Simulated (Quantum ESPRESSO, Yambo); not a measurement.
**WS2 (Tungstenite): G0W0 in Yambo against the bands**

Wanted: the cheapest bands that holds the gap of WS2 (Tungstenite).

Program: Yambo 5.3.0. Level of theory: PBEsol and many-body steps on it, plane waves. Results are calculated unless marked as measured.

## Step 1: Set-up

It takes space group R3m (No. 160, trigonal). The conventional cell has a = 3.158 Å, b = 3.158 Å, c = 18.490 Å, α = 90.00°, β = 90.00°, γ = 120.00°. Nearest to W lie 6 S at 2.40 Å. S has 3 W at 2.40 Å nearest. Nearest to S lie 3 W at 2.40 Å. Farther neighbours and most contacts between anions are not listed.

Coordinates:

```
W S
1.0
     1.57900    0.91164    6.16333
    -1.57900    0.91164    6.16333
     0.00000   -1.82327    6.16333
W S
1 2
Direct
  0.00067 0.00067 0.00067
  0.24954 0.24954 0.24954
  0.41849 0.41849 0.41849
```

Geometry: measured (diffraction); atoms relaxed with PBEsol. The runs that relaxed it are not among those shown. Spin-orbit coupling is left out unless a step names it.

## Step 2: 32 bands

This step: Yambo 5.3.0; G0W0 on PBEsol, plane waves, norm-conserving pseudopotentials.

Now the one-shot GW correction: screening in the RPA, then the self-energy of the levels asked for.

Contents of gw1.in:

```
HF_and_locXC
gw0
dyson
ppa
em1d
rim_cut
RandQpts= 1000000
RandGvec= 1 RL
EXXRLvcs= 62 Ry
VXCRLvcs= 248 Ry
Chimod= "HARTREE"
% BndsRnXp
 1 | 32 |
%
NGsBlkXp= 12 Ry
% LongDrXp
 1 | 1 | 1 |
%
% GbndRnge
 1 | 32 |
%
DysSolver= "n"
ExtendOut
PPAPntXp= 27.21138 eV
% QPkrange
 13 | 13 | 12 | 15 |
 2 | 2 | 12 | 15 |
 1 | 1 | 12 | 15 |
%
```

On the command line:

```sh
OMP_NUM_THREADS=1 mpirun -n 4 yambo -F gw1.in -J gw1 -C gw1 > gw1.log
```

Log:

```text
 Yambo, version 5.3.0

 [02] CORE Variables Setup
 =========================

  [... cell, symmetries and grids as in the set-up ...]

  [02.05] Energies & Occupations
  ==============================

  [X] === General ===
  [X] Electronic Temperature                        :  0.000000  0.000000 [eV K]
  [X] Bosonic    Temperature                        :  0.000000  0.000000 [eV K]
  [X] Finite Temperature mode                       : no
  [X] El. density                                   :  0.48843E+24 [cm-3]
  [X] Fermi Level                                   :  11.65913 [eV]

  [X] === Gaps and Widths ===
  [X] Conduction Band Min                           :  1.328493 [eV]
  [X] Valence Band Max                              :  0.000000 [eV]
  [X] Filled Bands                                  :  13
  [X] Empty Bands                                   :    14   354
  [X] Direct Gap                                    :  2.286224 [eV]
  [X] Direct Gap localized at k                     :  13
  [X] Indirect Gap                                  :  1.328493 [eV]
  [X] Indirect Gap between kpts                     :  13   2
  [X] Last valence band width                       :  1.747312 [eV]
  [X] 1st conduction band width                     :  0.957731 [eV]

 [03] Transferred momenta grid and indexing
 ==========================================

 IBZ Q-points                                      :  13
 BZ  Q-points                                      :   64

 K/Q-points units:
 rlu = crystal or reduced units; cc = cartesian coordinates; iku = interal k-units

 Q [ 1]         [rlu]:  0.000000  0.000000  0.000000
 Q [ 2]         [rlu]: -0.56222E-16 -0.56222E-16  0.25000
 Q [ 3]         [rlu]:  0.33238E-16  0.33238E-16 -0.50000
 Q [ 4]         [rlu]: -0.13172E-15  0.25000      0.25000
 Q [ 5]         [rlu]:  0.17593E-15  0.25000      0.50000
 Q [ 6]         [rlu]:  0.68985E-16  0.25000     -0.25000
 Q [ 7]         [rlu]: -0.57439E-16 -0.50000     -0.50000
 Q [ 8]         [rlu]:  0.250000  0.250000  0.250000
 Q [ 9]         [rlu]:  0.250000  0.250000  0.500000
 Q [10]         [rlu]:  0.250000  0.250000 -0.250000
 Q [11]         [rlu]:  0.250000  0.500000  0.500000
 Q [12]         [rlu]:  0.250000  0.500000  0.750000
 Q [13]         [rlu]: -0.500000 -0.500000 -0.500000

 [04] Coloumb potential Random Integration (RIM)
 ===============================================

  [04.01] RIM initialization
  ==========================

  * Diagonal components only detected *

  8 x (sBL volume)        :  0.086314 [a.u.]
  sBZ random points       :  1000000
  Points outside the sBZ  :   7973991
  RL volume               :  0.690514 [a.u.]
  Integrated volume       :  0.692766 [a.u.]

  [04.02] RIM integrals
  =====================

  Gamma point sphere radius             :  0.080164 [a.u.]
  Points outside the sphere             :   807338
  [Int_sBZ(q=0) 1/q^2]*(Vol_sBZ)^(-1/3) =:  7.311716
                                 should be <:  7.795600

  Summary of Coulomb integrals for non-metallic bands |Q|[au] RIM/Bare

  Q [1] 0.100000E-4 0.937929 * Q [8] 0.134867 0.695428
  Q [13] 0.269734 0.898355 * Q [2] 0.307240 1.134037
  Q [4] 0.316953 1.112672 * Q [9] 0.353145 1.053700
  Q [11] 0.378022 1.033916 * Q [6] 0.526428 1.047368
  Q [5] 0.543429 1.038915 * Q [12] 0.591509 1.024150
  Q [10] 0.609527 1.035358 * Q [3] 0.614480 1.033907
  Q [7] 0.633907 1.028584

 [05] Dipoles
 ============

  [05.01] Setup: observables and procedures
  =========================================

  [WARNING] [x,Vnl] slows the Dipoles computation. To neglect it rename the ns.kb_pp file

 [06] Dynamic Dielectric Matrix (PPA)
 ====================================

 [WR./gw1//ndb.pp]---------------------------------------------------------------
  Brillouin Zone Q/K grids (IBZ/BZ)                :   13   64   13   64
  RL vectors                                       :   4059 [WF]
  Coulomb cutoff potential                         : none
  Electronic Temperature                           :  0.000000 [K]
[...]
X Time ordering                                  : R
  X Hxc Kernel                                     : HARTREE
  X Drude frequency                                :  0.000000  0.000000
  X poles                                          :  100.0000 [o/o]
  RL vectors in the sum                            :   4059
  [r,Vnl] included                                 : yes
  Field direction                                  :  0.577350E-5  0.577350E-5  0.577350E-5
  BZ energy Double Grid                            : no
  BZ energy DbGd points                            : 0
  BZ Q point size factor                           : -1.000000
  X Optical Averaged directions                    : none

 [07] Local Exchange-Correlation + Non-Local Fock
 ================================================

 [VXC] Plane waves :  23591
 [EXS] Plane waves :  2975

 QP @ state[ 1 ] K range:  1  2
 QP @ state[ 1 ] b range:  12  15
 QP @ state[ 2 ] K range:  13  13
 QP @ state[ 2 ] b range:  12  15

 [xc] Functional : Perdew, Burke & Ernzerhof SOL(X)+Perdew, Burke & Ernzerhof SOL(C)
 [xc] LIBXC used to calculate xc functional
  PP Number of Atomic Species                      :  2
  NLCC RL compoments                               :  23591
  PP Number of Atomic Species                      :  2
  NLCC RL compoments                               :  23591

 [xc] E_xc :  -12.11914 [Ha]
      E_xc :  -24.23828 [Ry]

  Local XC kind (lXC) : Perdew, Burke & Ernzerhof SOL(X)+Perdew, Burke & Ernzerhof SOL(C)
  Non-Local XC kind (nlXC) : Hartree-Fock

  Corrections @ K [1] :  [eV]
 <12|nlXC|12> = -16.32478  0.49867E-17 <12|lXC|12> = -13.62196 -0.18881E-15
 <13|nlXC|13> = -15.32830  0.26822E-16 <13|lXC|13> = -14.44610 -0.17521E-19
 <14|nlXC|14> = -10.47783  0.34052E-19 <14|lXC|14> = -15.04551 -0.19818E-36
 <15|nlXC|15> = -10.47783 -0.50073E-17 <15|lXC|15> = -15.04551  0.16088E-34

  Corrections @ K [2] :  [eV]
 <12|nlXC|12> = -16.27256 -0.24544E-17 <12|lXC|12> = -13.66537  0.18882E-15
 <13|nlXC|13> = -16.09274  0.62449E-17 <13|lXC|13> = -14.76778 -0.47205E-16
[...]
Corrections @ K [13] :  [eV]
[...]
<13|nlXC|13> = -16.01141 -0.15098E-16 <13|lXC|13> = -15.56243  0.48835E-20
 <14|nlXC|14> = -10.48927 -0.90259E-19 <14|lXC|14> = -15.04504  0.94408E-16
 <15|nlXC|15> = -10.48927 -0.25279E-17 <15|lXC|15> = -15.04504  0.18882E-15

  [07.01] Hartree-Fock occupations report
  =======================================

  [Hartree-Fock] === General ===
  [Hartree-Fock] Electronic Temperature             :  0.000000  0.000000 [eV K]
  [Hartree-Fock] Bosonic    Temperature             :  0.000000  0.000000 [eV K]
  [Hartree-Fock] Finite Temperature mode            : no
  [Hartree-Fock] El. density                        :  0.48843E+24 [cm-3]
  [Hartree-Fock] Fermi Level                        :  11.65913 [eV]

  [Hartree-Fock] === Gaps and Widths ===
  [Hartree-Fock] Conduction Band Min                :  1.420735 [eV]
  [Hartree-Fock] Valence Band Max                   : -0.331549 [eV]
  [Hartree-Fock] Filled Bands                       :  13
  [Hartree-Fock] Empty Bands                        :    14   354
  [Hartree-Fock] Direct Gap                         :  2.564809 [eV]
  [Hartree-Fock] Direct Gap localized at k          :   8
  [Hartree-Fock] Indirect Gap                       :  1.752284 [eV]
  [Hartree-Fock] Indirect Gap between kpts          :   8   6
  [Hartree-Fock] Last valence band width            :  2.647953 [eV]
  [Hartree-Fock] 1st conduction band width          :  5.421253 [eV]

 [08] Dyson equation: Newton solver
 ==================================

  [08.01] G0W0 (W PPA)
  ====================

  [  GW  ] Bands range     :    1   32
  [GW/PPA] G damping       :  0.100000 [eV]

  QP @ state[ 1 ] K range:  1  2
  QP @ state[ 1 ] b range:  12  15
  QP @ state[ 2 ] K range:  13  13
  QP @ state[ 2 ] b range:  12  15

   Sc/G bands                                       :    1   32
   Sc/G damping                                     :  0.100000 ev
   Sc bands terminator                              : no
   Sx RL components                                 :  2975

   QP @ state[ 1 ] K range                          :  1  2
   QP @ state[ 1 ] b range                          :  12  15
   QP @ state[ 2 ] K range                          :  13  13
   QP @ state[ 2 ] b range                          :  12  15
   GF energies kind                                 : Perdew, Burke & Ernzerhof SOL(X)+Perdew, Burke & Ernzerhof SOL(C)
   GF WF`s kind                                     : Perdew, Burke & Ernzerhof SOL(X)+Perdew, Burke & Ernzerhof SOL(C)
   Xs energies kind                                 : Perdew, Burke & Ernzerhof SOL(X)+Perdew, Burke & Ernzerhof SOL(C)
   Xs WF`s kind                                     : Perdew, Burke & Ernzerhof SOL(X)+Perdew, Burke & Ernzerhof SOL(C)

 [11] Game Over & Game summary
```

The job ended after 1.8 min (4 MPI ranks of Arm Neoverse V1, shared host; peak memory 3.1 GiB; 7 min of CPU time).

This step gave:

```
G0W0 gap on the points computed              : 1.859 eV
starting gap on the mesh                     : 1.328 eV
k of the valence top                         : -0.5, -0.5, -0.5
k of the conduction bottom                   : 0, 0, 0.25
least direct G0W0 gap on the computed points : 2.917 eV
Z at the valence top                         : 0.7958
Z at the conduction bottom                   : 0.8036
```

The gap on the mesh goes from 1.33 eV to 1.86 eV, a correction of +0.53 eV.

## Step 3: 55 bands

gw2.in, as its differences from gw1.in of step 2:

```diff
@@ -12,3 +12,3 @@
 % BndsRnXp
- 1 | 32 |
+ 1 | 55 |
 %
@@ -19,3 +19,3 @@
 % GbndRnge
- 1 | 32 |
+ 1 | 55 |
 %
```

On the command line:

```sh
OMP_NUM_THREADS=1 mpirun -n 4 yambo -F gw2.in -J gw2 -C gw2 > gw2.log
```

Log:

```text
 Yambo, version 5.3.0

 [02] CORE Variables Setup
 =========================

  [... cell, symmetries and grids as in the set-up ...]

  [02.05] Energies & Occupations
  ==============================

  [X] === General ===
  [X] Electronic Temperature                        :  0.000000  0.000000 [eV K]
  [X] Bosonic    Temperature                        :  0.000000  0.000000 [eV K]
  [X] Finite Temperature mode                       : no
  [X] El. density                                   :  0.48843E+24 [cm-3]
  [X] Fermi Level                                   :  11.65913 [eV]

  [X] === Gaps and Widths ===
  [X] Conduction Band Min                           :  1.328493 [eV]
  [X] Valence Band Max                              :  0.000000 [eV]
  [X] Filled Bands                                  :  13
  [X] Empty Bands                                   :    14   354
  [X] Direct Gap                                    :  2.286224 [eV]
  [X] Direct Gap localized at k                     :  13
  [X] Indirect Gap                                  :  1.328493 [eV]
  [X] Indirect Gap between kpts                     :  13   2
  [X] Last valence band width                       :  1.747312 [eV]
  [X] 1st conduction band width                     :  0.957731 [eV]

 [03] Transferred momenta grid and indexing
 ==========================================

 IBZ Q-points                                      :  13
 BZ  Q-points                                      :   64

 K/Q-points units:
 rlu = crystal or reduced units; cc = cartesian coordinates; iku = interal k-units

 Q [ 1]         [rlu]:  0.000000  0.000000  0.000000
 Q [ 2]         [rlu]: -0.56222E-16 -0.56222E-16  0.25000
 Q [ 3]         [rlu]:  0.33238E-16  0.33238E-16 -0.50000
[...]
[Hartree-Fock] El. density                        :  0.48843E+24 [cm-3]
  [Hartree-Fock] Fermi Level                        :  11.65913 [eV]

  [Hartree-Fock] === Gaps and Widths ===
  [Hartree-Fock] Conduction Band Min                :  1.420735 [eV]
  [Hartree-Fock] Valence Band Max                   : -0.331549 [eV]
  [Hartree-Fock] Filled Bands                       :  13
  [Hartree-Fock] Empty Bands                        :    14   354
  [Hartree-Fock] Direct Gap                         :  2.564809 [eV]
  [Hartree-Fock] Direct Gap localized at k          :   8
  [Hartree-Fock] Indirect Gap                       :  1.752284 [eV]
  [Hartree-Fock] Indirect Gap between kpts          :   8   6
  [Hartree-Fock] Last valence band width            :  2.647953 [eV]
  [Hartree-Fock] 1st conduction band width          :  5.421253 [eV]

 [08] Dyson equation: Newton solver
 ==================================

  [08.01] G0W0 (W PPA)
  ====================

  [  GW  ] Bands range     :    1   55
  [GW/PPA] G damping       :  0.100000 [eV]

  QP @ state[ 1 ] K range:  1  2
  QP @ state[ 1 ] b range:  12  15
  QP @ state[ 2 ] K range:  13  13
  QP @ state[ 2 ] b range:  12  15

   Sc/G bands                                       :    1   55
   Sc/G damping                                     :  0.100000 ev
   Sc bands terminator                              : no
   Sx RL components                                 :  2975

   QP @ state[ 1 ] K range                          :  1  2
   QP @ state[ 1 ] b range                          :  12  15
   QP @ state[ 2 ] K range                          :  13  13
   QP @ state[ 2 ] b range                          :  12  15
   GF energies kind                                 : Perdew, Burke & Ernzerhof SOL(X)+Perdew, Burke & Ernzerhof SOL(C)
   GF WF`s kind                                     : Perdew, Burke & Ernzerhof SOL(X)+Perdew, Burke & Ernzerhof SOL(C)
   Xs energies kind                                 : Perdew, Burke & Ernzerhof SOL(X)+Perdew, Burke & Ernzerhof SOL(C)
   Xs WF`s kind                                     : Perdew, Burke & Ernzerhof SOL(X)+Perdew, Burke & Ernzerhof SOL(C)

 [11] Game Over & Game summary
```

Run time: 3 min. Hardware: 4 MPI ranks; peak memory 3.1 GiB; 12 min of CPU time.

Numbers from this step:

* G0W0 gap on the points computed: 1.840 eV
* starting gap on the mesh: 1.328 eV
* k of the valence top: -0.5, -0.5, -0.5
* k of the conduction bottom: 0, 0, 0.25
* least direct G0W0 gap on the computed points: 2.854 eV
* Z at the valence top: 0.7928
* Z at the conduction bottom: 0.8002

Against the run before, the gap moves by −0.019 eV.

## Step 4: 99 bands

gw3.in, as its differences from gw2.in of step 3:

```diff
@@ -12,3 +12,3 @@
 % BndsRnXp
- 1 | 55 |
+ 1 | 99 |
 %
@@ -19,3 +19,3 @@
 % GbndRnge
- 1 | 55 |
+ 1 | 99 |
 %
```

On the command line:

```sh
OMP_NUM_THREADS=1 mpirun -n 4 yambo -F gw3.in -J gw3 -C gw3 > gw3.log
```

Log:

```text
 Yambo, version 5.3.0

 [02] CORE Variables Setup
 =========================

  [... cell, symmetries and grids as in the set-up ...]

  [02.05] Energies & Occupations
  ==============================

  [X] === General ===
  [X] Electronic Temperature                        :  0.000000  0.000000 [eV K]
  [X] Bosonic    Temperature                        :  0.000000  0.000000 [eV K]
  [X] Finite Temperature mode                       : no
  [X] El. density                                   :  0.48843E+24 [cm-3]
[...]
QP @ state[ 1 ] b range                          :  12  15
   QP @ state[ 2 ] K range                          :  13  13
   QP @ state[ 2 ] b range                          :  12  15
   GF energies kind                                 : Perdew, Burke & Ernzerhof SOL(X)+Perdew, Burke & Ernzerhof SOL(C)
   GF WF`s kind                                     : Perdew, Burke & Ernzerhof SOL(X)+Perdew, Burke & Ernzerhof SOL(C)
   Xs energies kind                                 : Perdew, Burke & Ernzerhof SOL(X)+Perdew, Burke & Ernzerhof SOL(C)
   Xs WF`s kind                                     : Perdew, Burke & Ernzerhof SOL(X)+Perdew, Burke & Ernzerhof SOL(C)

 [11] Game Over & Game summary
```

Run time: 5.4 min. Hardware: 4 MPI ranks; peak memory 3.1 GiB; 22 min of CPU time.

Numbers from this step:

```yaml
g0w0_gap_on_the_points_computed: 1.838 eV
starting_gap_on_the_mesh: 1.328 eV
k_of_the_valence_top: -0.5, -0.5, -0.5
k_of_the_conduction_bottom: 0, 0, 0.25
least_direct_g0w0_gap_on_the_computed_points: 2.826 eV
```

Against the run before, the gap moves by −0.003 eV.

[end of part 1 of 2]

[Paths, hosts, dates, memory and timing lines, banners, echoed tables and standing remarks are left out of the program output.]

[Logs are printed without paths, hosts, clocks, repeated set-up lines and the standing remarks that a program may print on its own settings, such as how far it seeks lower states.]

[Runs of the session that timed out or met a known fault of the program may be left out.]

[Hosts, paths, dates, database ids (printed as entryN), source tags and the programs' standing remarks are cut or masked in the printed files.]

[This study's Quantum ESPRESSO runs used version 7.5.]
